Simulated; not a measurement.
# LiBr: hot electrons and the phonons, part 4 of 4

Wanted: frequencies and pressure of LiBr with hot electrons and cold ions. The cell was relaxed beforehand at this level; its volume lies 7.5 % under that of the starting entry.

DFT LDA, scalar-relativistic, plane waves, PAW.

So far, highest frequency (cm⁻¹): step 11 (dispersion with thermal carriers, carrier screening no) 398. The relaxed cell has a = 4.046, c = 6.483 Å (conventional setting).

## Step 12: Dispersion with thermal carriers, carrier screening yes

input.yaml reads:

```yaml
crystal:
  lattice:
    - [4.045908938, -2.821e-07, 0.0]
    - [-2.0229542247, 3.5038600628, 0.0]
    - [0.0, 0.0, 6.4826246375]
  atoms:
    - { symbol: Li, position: [0.6666666667, 0.3333333333, 0.8777635999] }
    - { symbol: Li, position: [0.3333333333, 0.6666666667, 0.3777635999] }
    - { symbol: Br, position: [0.6666666667, 0.3333333333, 0.4972344001] }
    - { symbol: Br, position: [0.3333333333, 0.6666666667, 0.9972344001] }
kpoints:
  mp_grid: { grid: [10, 10, 6] }
hamiltonian:
  xc: lda
scf:
  occupations: { method: fermi_dirac, width: 0.45 }
  n_extra_bands: 10
output:
  eigenvalues: true
phonons:
  method: dfpt
  qmesh: [2, 2, 2]
  temperatures: { t_max: 1000, t_step: 50 }
  qpath:
    path:
      - [[0.0, 0.0, 0.0], [0.5, 0.0, 0.0], [0.33333333, 0.33333333, 0.0], [0.0, 0.0, 0.0], [0.0, 0.0, 0.5], [0.5, 0.0, 0.5], [0.33333333, 0.33333333, 0.5], [0.0, 0.0, 0.5]]
      - [[0.5, 0.0, 0.5], [0.5, 0.0, 0.0]]
      - [[0.33333333, 0.33333333, 0.5], [0.33333333, 0.33333333, 0.0]]
    npoints: 10
  carrier_screening: true
```

Launch:

```bash
$ dft run input.yaml --threads 4 --pin off --max-ram 8192MiB --backend cpu --events-out ev --progress --plain --runs-dir out
```

Numbers of over 12 decimals in the logs are rounded to 6 here.

The program printed:

```text
[...]
Crystal: 4 atoms, lattice volume = 91.900 Å³
Basis set: ecut = 420 eV, 1785 PW (Γ), exchange–correlation on 60×60×96 points (8 copies of the dense FFT grid, shifted against one another)
Bands: 20, of which v1, the nominal top of the filled ones, is band 10 counted from 1 (9 counted from 0)
Symmetry: 12 space group operations
k-points: 56 of 600 (time reversal used)
[...]
318.97      2             0.0000
        321.98      2            14.0647
        357.69      1             0.0000
        389.22      1             7.4145
  the carriers of the deck's filling screen more than half of the dipole–dipole term, in a medium of the cell's mean ε∞, within 8.39e-2 Å⁻¹ of Γ, 6.12e-2 of the lattice's Debye wave vector; it is laid as they screen it
--- Phonons (arbitrary-q DFPT): 4 irreducible q on the 2×2×2 mesh ---
[...]
interpolated dispersion: 94 rows × 12 modes
[...]
[key lines of the parts left out:]
SCF converged after 8 iterations
Free energy (F): -5797.236384 eV
Fermi energy:    3.614599 eV
```

It took 2.8 min on 4 threads of Arm Neoverse V1, shared host; peak memory 1.1 GiB; 11 min of CPU time.

Numbers from this step:

- zero point energy: 0.1503 eV/cell
- highest frequency: 383.2 cm⁻¹
- mean frequency: 201.5 cm⁻¹
- phonon gap: 116.5, 298.6 cm⁻¹, widest gap in the spectrum
- Debye temperature moment2: 451 K, from the second moment of the spectrum
- log mean frequency: 144.8 cm⁻¹

For the highest frequency, step 11 gave 398 cm⁻¹; this run, with with carrier screening, gives 383 cm⁻¹ (-4 %).

## Step 13: Phonons, smearing width 0.9 eV, width 0.9 eV

A run of this session that gave no result, listed at the end.

input.yaml, the sections that differ from step 12:

```yaml
kpoints:
  mp_grid: { grid: [9, 9, 6] }
scf:
  occupations: { method: fermi_dirac, width: 0.9 }
  n_extra_bands: 10
phonons:
  method: dfpt
# crystal, hamiltonian, output: as in step 12
```

The program printed:

```text
scf.n_extra_bands = 10 over 10 filled bands (N_el = 20.0): the run solves 20 bands
Engine: dft, aarch64-unknown-linux-gnu
Pseudopotentials: kind: paw
Pseudopotential: Li, paw, valence charge 3, recommended cutoff 420 eV (normal), Li.paw
Pseudopotential: Br, paw, valence charge 7, recommended cutoff 420 eV (normal), Br.paw
Functional definition: SPW92
  exchange = slater_x
  correlation = pw_c
Crystal: 4 atoms, lattice volume = 91.900 Å³
Basis set: ecut = 420 eV, 1785 PW (Γ), exchange–correlation on 60×60×96 points (8 copies of the dense FFT grid, shifted against one another)
Bands: 20, of which v1, the nominal top of the filled ones, is band 10 counted from 1 (9 counted from 0)
Symmetry: 12 space group operations
k-points: 140 of 486 (irreducible under 2 space group operations, time reversal used)
Non-local potential: Li, projectors of the file, l = 0: 3, l = 1: 2, l = 2: 1
Non-local potential: Br, projectors of the file, l = 0: 2, l = 1: 2, l = 2: 2
PAW form: soft (Blöchl's): semilocal exchange-correlation on the pseudo side does not see the compensation charge
PAW frozen core: Br, regenerated for the run's functional, and the local potential with it (the file was generated under x = pbe(κ = 0.804, μ = 0.219515), c = pbe(β = 0.066725))
PAW one-centre angular grid: Li, 110 points (default); XC on 64 Gauss nodes
PAW one-centre angular grid: Br, 110 points (default); XC on 64 Gauss nodes
Initial density: superposition of atomic densities (neutral atoms: chi_scale 0, normalization atom), corrected by the library's trained network
Initial wavefunctions: pseudopotential atomic-orbital guess
Functional: x = slater, c = lda
SCF iter   1: F=—  HF=-5797.453549 eV  |F-HF|=—  |Δ(HF+E_count)|=         —  Δρ=5.34e-3  dr2=2.16e-2  ethr=1.77e-3  ⟨swp⟩=5.7  Hψ=14411  notcnv=0
preconditioner: auto → Resta (q_TF=auto, 2.116 Å⁻¹)  ε∞=2.3  [insulator: Δε(μ)=4.815 eV  Ē_g=13.611 eV  σ=0.900 eV  W_gap=0.83  n_scr=22 (ndim 8)  ℏωp=15.5 eV  f_vac=0.026  D(μ)=0.25/eV (n_scr^D=0)  ε∞_Penn≈2.3]
SCF iter   2: F=—  HF=-5797.443053 eV  |F-HF|=—  |Δ(HF+E_count)|=   1.05e-2  Δρ=2.82e-3  dr2=6.27e-3  ethr=1.08e-4  ⟨swp⟩=2.1  Hψ=4316  notcnv=0
SCF iter   3: F=—  HF=-5797.440958 eV  |F-HF|=—  |Δ(HF+E_count)|=   2.09e-3  Δρ=3.78e-4  dr2=1.45e-4  ethr=3.13e-5  ⟨swp⟩=2.1  Hψ=3158  notcnv=0
SCF iter   4: F=—  HF=-5797.441000 eV  |F-HF|=—  |Δ(HF+E_count)|=   4.13e-5  Δρ=4.29e-5  dr2=2.23e-6  ethr=7.26e-7  ⟨swp⟩=2.0  Hψ=3601  notcnv=0
SCF iter   5: F=—  HF=-5797.441002 eV  |F-HF|=—  |Δ(HF+E_count)|=   1.96e-6  Δρ=8.65e-6  dr2=1.00e-7  ethr=1.12e-8  ⟨swp⟩=2.2  Hψ=4947  notcnv=0
SCF iter   6: F=—  HF=-5797.441002 eV  |F-HF|=—  |Δ(HF+E_count)|=   3.28e-8  Δρ=3.32e-6  dr2=1.28e-8  ethr=5.00e-10  ⟨swp⟩=2.4  Hψ=5135  notcnv=0
SCF iter   7: F=—  HF=-5797.441002 eV  |F-HF|=—  |Δ(HF+E_count)|=   2.99e-9  Δρ=5.80e-7  dr2=2.50e-10  ethr=6.40e-11  ⟨swp⟩=2.1  Hψ=3799  notcnv=0
SCF iter   8: F=-5797.441002 eV  HF=-5797.441002 eV  |F-HF|=4.55e-12  |Δ(HF+E_count)|=  8.19e-11  Δρ=8.87e-8  dr2=5.04e-12  ethr=1.00e-12  ⟨swp⟩=4.9  Hψ=14460  notcnv=0
WARN: the bands leave out some 2.560e-5 electrons a cell, over the threshold 1e-5 (by scf.eigensolver.empty_state_threshold): the first level above them, at 13.3034 eV, would hold 5.023e-5 of 2 at k-index 0, k = (0.0000, 0.0000, 0.0000) — raise scf.n_extra_bands (try 30 bands in all)
SCF 1 converged in 8 iterations: F = -5797.441002 eV  dr2 = 5.04e-12
[...]
Step failed. What follows is not a result of the run: it is the report of the last solve that finished, which converged after 8 SCF iterations.
Free energy (F): -5797.441002 eV
Harris-Foulkes:  -5797.441002 eV  (|F-HF|=4.55e-12)
Internal energy: -5796.382592 eV  (E = F + TS)
E sigma→0 (E₀):  -5796.911797 eV
Entropy (-TS):   -1.058410 eV (-264.603 meV/atom)
Fermi energy:    3.770557 eV
--- Per-component energies (eV) ---
  E_band       = -223.546148
  E_kinetic    = 314.156244
  E_local      = -725.958929  (includes V_loc(G=0)·N_el)
  E_nonlocal   = 78.105805
  E_hartree    = 198.319741
  E_xc         = -545.185712
  E_vxc        = -239.235698  (∫ρ·V_xc dr)
  E_paw        = -4358.432747  (= ΣΔE_a)
  E_vpaw       = -47.253098  (= ΣTr[D̂ρ^β])
  E_aug_tail   = 0.000036  (compensation charges beyond the density's cutoff)
  E_ewald      = -757.800052
  E_core_change = 0.413023  (= ΣΔE_core)
  E_smearing   = -1.058410  (= −TS)
  E_closure    = 0.000000  (closes the sum)
  Σ components = -5797.441002   (vs F -5797.441002, Δ=0.00e0)
--- Band table (eV; the first three rows and the last of 140) ---
  k-point 0: bands = [... 6 lower, 0.0492, 0.4659, 0.4659, 0.5500, 5.3988, 7.4037, 9.0244, 9.0244, ... 6 higher]
  k-point 1: bands = [... 6 lower, 0.0756, 0.3113, 0.4364, 0.4364, 5.6400, 7.3524, 9.0318, 9.0318, ... 6 higher]
  k-point 2: bands = [... 6 lower, 0.1488, 0.1488, 0.3570, 0.3570, 6.1989, 7.1677, 9.0993, 9.0993, ... 6 higher]
  k-point 139: bands = [... 6 lower, -0.6463, -0.6463, -0.0467, -0.0467, 7.3398, 7.3398, 9.0052, 9.0052, ... 6 higher]
End of that report.
Error: the smearing window of the DFPT response is not contained in the computed bands: every one of the 20 bands at (channel 0, k = (0, 0, 0); k in fractional coordinates), the highest at 11.9645 eV, sits below the window's edge ε_F + 11σ = 13.6706 eV — raise `scf.n_extra_bands` so the smearing tail is resolved (the edge, from the smearing's own ε_F + 10σ on, is sized on the computed levels, and can lie further out once there are more). An automatic count can also stay short for want of memory
```

Run time: 7.8 s. Hardware: 4 threads; peak memory 0.57 GiB.

The run ended with an error after its SCF cycle had converged; no result of it is taken.

## Step 14: Summary of results

```yaml
fermi_dirac_width_x_as_an_electron_temperature_ev_first_and_last: 0.05 and 0.9
electron_temperature_k_first_and_last: 580 and 10444
pressure_change_gpa_first_and_last: 0 and 0.552
gap_between_the_band_sets_ev_first_and_last: 4.815 and 4.849
fermi_level_valence_top_ev_first_and_last: 2.455 and 3.220
largest_force_component_ev_a_first_and_last: 1.00e-4 and 0.0023
```

In words: At the last point the carriers raise the mean pressure on the clamped cell by 0.6 GPa. Frequencies are ranked by size, not followed by pattern, so where modes cross a single mode can soften far more than these figures show. Members whose phonon run failed have blanks; those runs are listed at the end. In the members of the series only the zone centre was solved for the phonons. The ions stay cold while the electrons are hot. Spin–orbit coupling is left out, which can shift and split bands of the heavier elements.

[Launcher and loader lines and one remark on files are left out of these logs.]

[Logs are printed without paths, hosts, clocks, repeated set-up lines and the standing remarks that a program may print on its own settings, such as how far it seeks lower states.]

[Hosts, paths, dates, database ids (printed as entryN), source tags and the programs' standing remarks are cut or masked in the printed files.]
